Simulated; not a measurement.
# From HSE06 to G0W0: CdCu2GeSe4 (I-42m)

Aim: the quasiparticle gap of CdCu2GeSe4 (I-42m), starting from HSE06.

Method: HSE06, then G0W0 on it, plane waves, PAW.

**What was measured.**

- Gap 1.2 eV: direct allowed gap from extrapolation of (alpha h nu)^2; optical absorption; 300 K; bulk crystal (single crystal grown by horizontal Bridgman method, annealed at 770 K) (“Specific features of band structure and optical anisotropy of Cu2CdGeSe4 quaternary compounds”, 2013, arxiv:1311.6753).

Most raw output is cut from this account.

In doubt: masses and optical values from hybrid runs of this build are listed as unsure (step 3), which bears on the screening that GW takes from such a start; one-shot GW on d or f shells is unsure (step 3), so the values of those runs are not to be relied on.

**1. The structure**

It takes space group I-42m (No. 121, tetragonal). The conventional cell has a = 5.748 Å, b = 5.748 Å, c = 11.053 Å, α = 90.00°, β = 90.00°, γ = 90.00°. Nearest to Cd lie 4 Se at 2.65 Å. Nearest to Cu lie 4 Se at 2.41 Å. Nearest to Ge lie 4 Se at 2.38 Å. Nearest to Se lie 1 Ge at 2.38 Å and 2 Cu at 2.41 Å and 1 Cd at 2.65 Å. Farther neighbours and most contacts between anions are not listed.

The cell and positions come from the Crystallography Open Database and are kept as given unless a step says otherwise.

**2. HSE06 levels on the mesh and at the corners of the zone**

HSE06 mixes in a quarter of exact exchange at short range. Exchange couples all pairs of k points, which makes a full band path dear, so levels are read on the mesh and at chosen points.

This step: DFT, HSE06, plane waves, PAW; PAW set soft_1.

input.yaml reads:

```yaml
crystal:
  lattice:
    - [-2.8741, 2.8741, 5.52665]
    - [2.8741, -2.8741, 5.52665]
    - [2.8741, 2.8741, -5.52665]
  atoms:
    - { symbol: Cd, position: [0.0, 0.0, 0.0] }
    - { symbol: Cu, position: [0.25, 0.75, 0.5] }
    - { symbol: Cu, position: [0.75, 0.25, 0.5] }
    - { symbol: Ge, position: [0.5, 0.5, 0.0] }
    - { symbol: Se, position: [0.4042, 0.4042, 0.541] }
    - { symbol: Se, position: [0.5958, 0.1368, 0.0] }
    - { symbol: Se, position: [0.8632, 0.8632, 0.459] }
    - { symbol: Se, position: [0.1368, 0.5958, 0.0] }
kpoints:
  mp_grid: { grid: [4, 4, 4] }
  band_path:
    path:
      - [0.0, 0.0, 0.0]
      - [0.0, 0.0, 0.5]
      - [0.25, 0.25, 0.25]
      - [0.0, 0.5, 0.0]
      - [0.5, 0.5, -0.5]
      - [0.31761139, 0.68238861, -0.31761139]
      - [-0.31761139, 0.31761139, 0.31761139]
      - [-0.13522277, 0.13522277, 0.5]
    npoints: 1
hamiltonian:
  xc: hse06
  pseudopotentials: { kind: paw, paw: { folder: soft_1 } }
scf:
  occupations: { method: fixed }
  n_extra_bands: 6
output:
  eigenvalues: true
```

Started as:

```console
$ dft run input.yaml --threads 24 --pin off --max-ram 82944MiB --backend cuda --events-out ev --progress --plain --runs-dir out --devices 1 --max-vram 78GiB
```

Run time: 12 s. Hardware: 1 × NVIDIA GB200 (shared by 2 runs) with 24 threads of Arm Neoverse V2, shared host; peak memory 1.8 GiB.

This step gave:

```
gap                     : 0.9650 eV
valence top at          : Γ
conduction bottom at    : Γ
least direct gap        : 0.9650 eV
exact-exchange fraction : 0.25
```

The gap is direct, at Γ.

**3. One-shot GW**

Now the one-shot GW correction: screening in the RPA, then the self-energy of the levels asked for. This step takes PAW set soft_1 files.

This step: G0W0 on HSE06, plane waves, PAW; PAW set soft_1.

input.yaml, the sections that differ from step 2:

```yaml
kpoints:
  mp_grid: { grid: [4, 4, 4] }
scf:
  occupations: { method: fixed }
gw:
  n_empty_bands: 427
  ecut_chi: 102
  qp_bands: [v2, c2]
  qp_kpoints: band_edges
  screening: { model: contour_deformation }
# crystal, hamiltonian: as in step 2
# output: removed
```

Run time: 47 s. Hardware: 1 × NVIDIA GB200 (shared by 2 runs) with 24 threads; peak memory 2.9 GiB; 2.4 min of CPU time.

Numbers from this step:

```yaml
bands_summed: 495
rpa_eps_infinity_on_this_mesh_eigenvalues: 8.307, 8.307, 9.326
plane_waves_in_the_screening_matrix: 437
q_points_in_the_mesh: 64
g0w0_gap_on_the_mesh: 0.8949 eV
k_of_the_valence_top: 0, 0, 0
k_of_the_conduction_bottom: 0, 0, 0
starting_gap_on_the_mesh: 0.9650 eV
z_at_the_valence_top: 0.7470
z_at_the_conduction_bottom: 0.7904
least_direct_g0w0_gap_on_the_computed_points: 0.8949 eV
```

The gap on the mesh goes from 0.97 eV to 0.89 eV, a correction of −0.07 eV. Between the two edge states, bare exchange in place of the xc potential would open the gap by 6.49 eV, and correlation takes back 6.56 eV.

Limits: finite bands, cutoff and mesh; d shell near the gap, gap tends to lie low; no spin-orbit coupling. v1 is the top filled band, c1 the lowest empty one. The levels before and after the correction (eV, zero at the valence-band top of each column):

|  | conduction bottom | valence top |
| --- | --- | --- |
| HSE06 | 0.97 | 0.00 |
| G0W0 | 0.89 | 0.00 |

|  | level | occupation | energy (eV) |
| --- | --- | --- | --- |
| HSE06 | Γ v2 | 2 | -0.020 |
| HSE06 | Γ v1 | 2 | 0.000 |
| HSE06 | Γ c1 | 0 | 0.965 |
| HSE06 | Γ c2 | 0 | 2.719 |
| G0W0 | Γ v2 | 2 | -0.020 |
| G0W0 | Γ v1 | 2 | 0.000 |
| G0W0 | Γ c1 | 0 | 0.895 |
| G0W0 | Γ c2 | 0 | 2.465 |

How the two edges are built up, in eV (the quasiparticle level is the starting level plus Σx plus Σc less Vxc):

| run | edge | start | Σx | Σc | Vxc | Z | QP |
| --- | --- | --- | --- | --- | --- | --- | --- |
| G0W0 | valence top | 8.06 | -28.52 | 3.35 | -25.43 | 0.75 | 8.32 |
| G0W0 | conduction bottom | 9.03 | -11.30 | -3.21 | -14.69 | 0.79 | 9.21 |

For a hybrid start, Vxc holds its share of exact exchange.

**4. Results**

```json
{
  "HSE06 gap": "0.97 eV, direct",
  "G0W0 gap on the mesh": "0.89 eV, from k = Γ to k = Γ",
  "GW settings": "4×4×4 mesh, 427 empty bands, screening to 102 eV, PAW set soft_1 files",
  "known limits": "not at the basis limit; d shell near the gap, gap tends to lie low; no spin-orbit coupling"
}
```

**Reading.** The correction moves the gap on the mesh from 0.97 eV to 0.89 eV (−0.07 eV): the valence edge shifts by +0.25 eV and the conduction edge by +0.18 eV on the run's own scale. Z is 0.75 and 0.79 at the edges, as usual for well-defined quasiparticles. The GW step took 47 s, about 3.9 times the 12 s of the HSE06 step. Bands and cutoff are finite, so the gap is not at the basis limit. The miss can reach some tenths of an eV and take either sign; the mesh is an error of its own. Against experiment, by G0W0@HSE06: the direct gap of 0.89 eV lies −0.31 eV from the measured 1.2 eV (direct, 300 K, 2013). An exciton line or allowed optical edge lies below the quasiparticle gap by the binding energy; a forbidden edge can push the onset above it. The calculation has static nuclei and no excitons; a measured gap holds zero-point and thermal motion, which mostly lowers it. A d shell, filled or nearly so, lies near the gap. One-shot GW converges very slowly in bands there, not always from below, and on a semilocal start the gap tends to come out low; starts rich in exact exchange can overshoot instead. The many-body steps are scalar-relativistic: spin-orbit coupling is not in them.

[Paths, hosts, dates, memory and timing lines, banners, echoed tables and standing remarks are left out of the program output.]

[Logs are printed without paths, hosts, clocks, repeated set-up lines and the standing remarks that a program may print on its own settings, such as how far it seeks lower states.]

[Runs of the session that timed out or met a known fault of the program may be left out.]

[Cells called generated may have been cut or substituted from an entry of the Crystallography Open Database or the Materials Project.]

[Hosts, paths, dates, database ids (printed as entryN), source tags and the programs' standing remarks are cut or masked in the printed files.]
